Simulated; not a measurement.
Entries from a set of simulations; values are calculated unless marked as measured.

```json
{"subject": "GaS (P6_3/mmc): spin-orbit coupling beyond the local functionals", "lattice_ang": [[3.585, 0.0, 0.0], [-1.7925, 3.1047, 0.0], [0.0, 0.0, 15.5]], "atoms": [["Ga", 0.3333, 0.6667, 0.17], ["Ga", 0.6667, 0.3333, 0.67], ["Ga", 0.3333, 0.6667, 0.33], ["Ga", 0.6667, 0.3333, 0.83], ["S", 0.3333, 0.6667, 0.6], ["S", 0.6667, 0.3333, 0.1], ["S", 0.3333, 0.6667, 0.9], ["S", 0.6667, 0.3333, 0.4]], "method": "DFT, HSE06 with spin-orbit coupling, plane waves, PAW (and 1 further level or step)", "program": "unnamed code", "settings_of_one_run": "cutoff 420 eV, 6×6×2 k-mesh, default PAW", "cost": "2 runs, 3.3 min in all on 1 × NVIDIA H100 80GB HBM3 (shared by 6 runs) with 3 threads of AMD EPYC 7R13 (Zen 3), shared host (the runs of this entry)", "notes": "The cell and positions come from the Crystallography Open Database and are kept as given unless a step says otherwise. The lattice is static and excitons are left out.", "results": {"hse06": "2.28 eV", "hse06_soc": "2.27 eV"}}
```

[Paths, hosts, dates, memory and timing lines, banners, echoed tables and standing remarks are left out of the program output.]

[Logs are printed without paths, hosts, clocks, repeated set-up lines and the standing remarks that a program may print on its own settings, such as how far it seeks lower states.]

[Runs of the session that timed out or met a known fault of the program may be left out.]

[Cells called generated may have been cut or substituted from an entry of the Crystallography Open Database or the Materials Project.]

[Hosts, paths, dates, database ids (printed as entryN), source tags and the programs' standing remarks are cut or masked in the printed files.]
